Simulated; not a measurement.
# Charge state 0 of Cs_Ca in CsCaF3 (Pm-3m), part 2 of 2

One charge state (0) of a antisite in CsCaF3 (Pm-3m), run in a cell of 60 host atoms with 1 Ca taken out and 1 Cs put in.

Plane-wave PAW DFT, PBEsol; relaxation and single points of a defect supercell.

So far. Step 3 (Single point on the relaxed structure): Under PBEsol at the first k-point of a 2×2×2 shifted mesh, the highest filled state is spin down, spread over 6 of 60 atoms, and the lowest empty one, 0.41 eV above it, is spin down, spread over 7 of 60 atoms.

## 3. Single point on the relaxed structure (continued)

Electrostatic potential energy in the ab plane at fractional z = 0.250, through the centre, with atoms of Ca and Cs and F within 0.45 Å of it. With pseudopotentials it is smooth inside the atoms' cores, unlike the true potential.

Ten even steps from '_' (-44 eV) to '@' (11 eV), each cell a mean:
```
@@@@@@@@##**##@@%%@@@@@@**::::++%%##==--==##%%@@@@@@@@@@
@@@@@@++....==@@@@@@@@@@@@%%%%@@##::____..**%%@@@@@@@@@@
@@@@@@==::--%%@@@@@@@@@@@@@@@@%%**..__..==%%%%****%%@@@@
%%%%%%%%%%@@@@@@@@@@@@@@@@@@@@@@%%****##%%%%--....**@@%%
::::++%%@@@@@@@@@@@@@@@@@@%%**##@@@@@@@@@@%%==--++%%##==
____==%%@@@@@@@@@@@@@@@@##::..--%%@@@@@@@@@@@@@@@@##==__
..==##%%##**%%@@@@@@@@@@**::--##@@@@@@@@@@@@@@@@@@##--__
##%%%%==....++@@@@%%%%%%%%%%@@@@@@@@@@@@@@@@@@@@@@%%##**
@@@@@@==::==%%%%++----++%%@@@@@@@@@@@@@@@@@@%%==--**@@@@
@@@@@@@@@@@@%%==______==%%@@@@@@@@@@@@@@@@@@--..::**@@@@
@@@@@@@@@@@@##--____--##%%**++%%@@@@@@@@@@@@**++##@@@@@@
@@@@@@@@@@@@%%##****%%%%==....++@@@@@@%%%%@@@@@@@@@@@@@@
@@@@@@@@##**%%@@@@@@@@@@==--++%%@@##**++++##%%@@@@@@@@@@
@@@@@@==....++@@@@@@@@@@@@@@@@@@##++++++==++%%@@@@@@@@@@
@@@@%%==::==%%@@@@@@@@@@@@@@@@%%++==++++==**%%@@@@@@@@@@
%%%%%%%%@@@@@@@@@@@@@@@@@@@@@@%%**++==++**%%%%++++%%@@@@
====**%%@@@@@@@@@@@@@@@@@@@@@@@@%%%%%%%%@@@@++::--##%%##
____--##@@@@@@@@@@@@@@@@@@%%##%%@@@@@@@@@@@@##**%%%%**..
__..++%%%%**##@@@@@@@@@@%%++==##@@@@@@@@@@@@@@@@@@##==__
++##%%**::..--%%@@@@%%@@%%%%%%@@@@@@@@@@@@@@@@@@@@%%**++
@@@@@@**::::**%%##++==**%%@@@@@@@@@@@@@@@@@@@@%%##%%@@%%
@@@@@@@@@@@@%%**..____--##@@@@@@@@@@@@@@@@@@++....++@@@@
@@@@@@@@@@@@##==____..++%%%%##%%@@@@@@@@@@%%--::--%%@@@@
@@@@@@@@@@@@%%**====**%%##--..--%%@@%%%%%%%%%%%%@@@@@@@@
```
Columns run along a (10.0 Å; values clipped at the 3rd and 97th percentile), rows up along b (12.7 Å). Atoms in or near the plane, at fractional coordinates: Ca at (0.01, 0.24), Ca at (0.33, 0.08), Cs at (0.67, 0.40), F at (0.18, 0.17), F at (0.50, 0.99), F at (0.84, 0.31), F at (0.16, 0.42), F at (0.84, 0.08), Ca at (0.00, 0.76), Ca at (0.33, 0.59), Ca at (0.67, 0.92), F at (0.16, 0.67), F at (0.48, 0.51), F at (0.84, 0.84) and more.

Valence density in the ab plane at fractional z = 0.250, through the centre, with atoms of Ca and Cs and F within 0.45 Å of it. It is the smooth field of the valence electrons, not physical close to the nuclei.

Ten even steps from '0' (0 e/Å³) to '9' (11 e/Å³), each cell a mean:
```
0000111000001662001210000000
0002782000000000025530000000
0002640000000000034310012000
0000000000000000000000497100
2200000000000011000000352001
5410000000001694000000000014
3100120000001541000000000013
0003882000000000000000000000
0002530012200000000000133100
0000000145410000000000496100
0000000134200121000000121000
0000000000003982000000000000
0000110000002420000000000000
0003871000000000000010000000
0003630000000000010000000000
0000000000000000000000022000
1100000000000000000000253100
5410000000000010000000110003
5310011000000221000000000014
1001693000000000000000000001
0001551001100000000000001000
0000000035410000000000287200
0000000145310011000000374000
0000000011001584000000000000
```
Columns run along a (10.0 Å), rows up along b (12.7 Å). Atoms in or near the plane, at fractional coordinates: Ca at (0.01, 0.24), Ca at (0.33, 0.08), Cs at (0.67, 0.40), F at (0.18, 0.17), F at (0.50, 0.99), F at (0.84, 0.31), F at (0.16, 0.42), F at (0.84, 0.08), Ca at (0.00, 0.76), Ca at (0.33, 0.59), Ca at (0.67, 0.92), F at (0.16, 0.67), F at (0.48, 0.51), F at (0.84, 0.84) and more.

## 4. A variation

A result that moves with a numerical setting isn't converged in it, so settings are changed against the first run's last step.

The input, q0_M1.try0/input.yaml:

```yaml
crystal:
  lattice:
    - [8.98746522, 4.49373261, 0.0]
    - [-8.98746522, 8.98746522, 0.0]
    - [0.0, 0.0, 8.98746522]
  atoms:
    - { symbol: Cs, position: [0.00185716, -6.149e-05, -0.00183799] }
    - { symbol: Cs, position: [0.32309378, 0.33562586, -0.0051724] }
[... 3 atom lines left out ...]
    - { symbol: Cs, position: [0.66767363, 0.40252343, 0.21404682] }
[... 2 atom lines left out ...]
    - { symbol: F, position: [0.83911306, 0.31040832, 0.28772802] }
[... 1 atom line left out ...]
    - { symbol: F, position: [0.49617822, 0.22619897, 0.30510455] }
[... 3 atom lines left out ...]
    - { symbol: F, position: [0.62625355, 0.45521271, -0.03484585] }
[... 1 atom line left out ...]
    - { symbol: Cs, position: [0.33577862, 0.33458445, 0.49664172] }
[... 12 atom lines left out ...]
    - { symbol: F, position: [0.67992698, 0.41815387, 0.49994021] }
    - { symbol: Cs, position: [0.00762206, 0.50825302, -0.00683521] }
[... 6 atom lines left out ...]
    - { symbol: F, position: [0.48435869, 0.50541822, 0.25299228] }
[... 3 atom lines left out ...]
    - { symbol: F, position: [0.8381414, 0.60108575, 0.23853697] }
[... 3 atom lines left out ...]
    - { symbol: Cs, position: [-0.00102264, 0.50185513, 0.49506469] }
[... 1 atom line left out ...]
    - { symbol: Cs, position: [0.66637982, 0.6630026, 0.48800621] }
[... 11 atom lines left out ...]
    - { symbol: F, position: [0.66648603, 0.91658952, 0.50027473] }
  host:
    repeats: [1, 2, 2]
    atoms:
      - { symbol: Cs, position: [0.0, 0.0, 0.0] }
      - { symbol: Cs, position: [0.33333333, 0.66666667, 0.0] }
      # ... 13 more atoms of the perfect host
basis:
  ecutwfc: 420
  xc_grid: 2
  ecutrho_ratio: 12
hamiltonian:
  xc: pbesol
kpoints:
  mp_grid: { grid: [1, 1, 1], shift: [0.25, 0.25, 0.25] }
magnetization:
  spin_polarized: true
  initial_magnetization: 1
  spin_locking: { lock_magnetization: hard }
scf:
  occupations: { method: fermi_dirac, width: 0.2 }
  eigensolver: { kind: davidson }
  max_iter: 60
output:
  forces: true
  eigenvalues: true
  charged_corrections:
    epsilon: 2.41
    static_epsilon: 9.75
    defect_position: [0.666667, 0.416667, 0.25]
```

Started as:

```console
> dft run input.yaml --threads 4 --pin off --max-ram 7536MiB --backend cpu --events-out ev --progress --plain --runs-dir out
```

The job ended after 3.5 min (4 threads of Arm Neoverse V1, shared host; peak memory 5.5 GiB; 14 min of CPU time).

The run converged with other settings, drawn as a test and not checked for convergence; the results below rest on the first set.

What was changed: scf.occupations.method = "fermi_dirac" (was "fixed"), scf.occupations.width = 0.2, basis.ecutrho_ratio = 12 and scf.eigensolver.kind = "davidson".

Its energy stands 0.188 eV below that of the sound run, in free energy, which holds the smearing's entropy term.

From the caveats of place-levels on the PBEsol run of this state at a 2×2×2 shifted mesh, each cut to its opening words:

- charge 0 (1 μB): its alignment with the host at atomic sites is doubtful: the mean over the far sites moves by +0.1042 eV from their farther parts to their nearer, more than [...]

## 5. Outcome

| Item | Value |
| --- | --- |
| charge | 0 |
| total moment | 1.00 μB, locked in the input |
| energy gained in the first finished relaxation of this state as set up | 2.56 eV, from the randomly displaced start |
| largest displacement from the ideal sites | 0.78 Å |
| neighbours of Cs6 | F 2.41, F 2.46, F 2.49, F 2.57, F 2.58, F 2.60 Å |
| move of Cs6 off its site | 0.37 Å |
| highest filled state at the first k-point | spin down, spread over 6 of 60 atoms |
| lowest empty state at the first k-point | 0.41 eV above it, spin down, spread over 7 of 60 atoms |
| largest moment in an atom's sphere | 0.19 μB on Cs6; 1 other comes within a tenth of that |
| largest contact hyperfine coupling | 152 MHz (19F, F15) |

In words: At charge 0 the cell relaxes by 2.56 eV from its start (a figure that depends in part on that start) in its first finished relaxation; after the last one (PBEsol) atoms stand up to 0.78 Å from the ideal sites; at the first k-point the highest filled state is spread over 6 of 60 atoms and the lowest empty one lies 0.41 eV above it. place-levels (PBEsol) holds charge 0 at 1 μB, and puts (0/−1) at 1.08 eV above the valence top, with a gap of 7.10 eV. The energy fell by 2.558 eV from the randomly displaced start; against the sites as typed, F15 ends farthest off, by 0.78 Å, once the mean shift is taken out. Keep in mind: the images are only 9.0 Å apart; PBEsol makes the gap too small and tends to spread out bound carriers; spin–orbit coupling, which can matter with heavy atoms, is left out.

[Logs are printed without paths, hosts, clocks, repeated set-up lines and the standing remarks that a program may print on its own settings, such as how far it seeks lower states.]

[Hosts, paths, dates, database ids (printed as entryN), source tags and the programs' standing remarks are cut or masked in the printed files.]

[A defect's name tells the site on which it was built; relaxed atoms can leave that site.]

[For some hosts the program warned that the k-mesh of the response run may be too coarse for force constants and the static dielectric constant; such warnings are not shown here.]
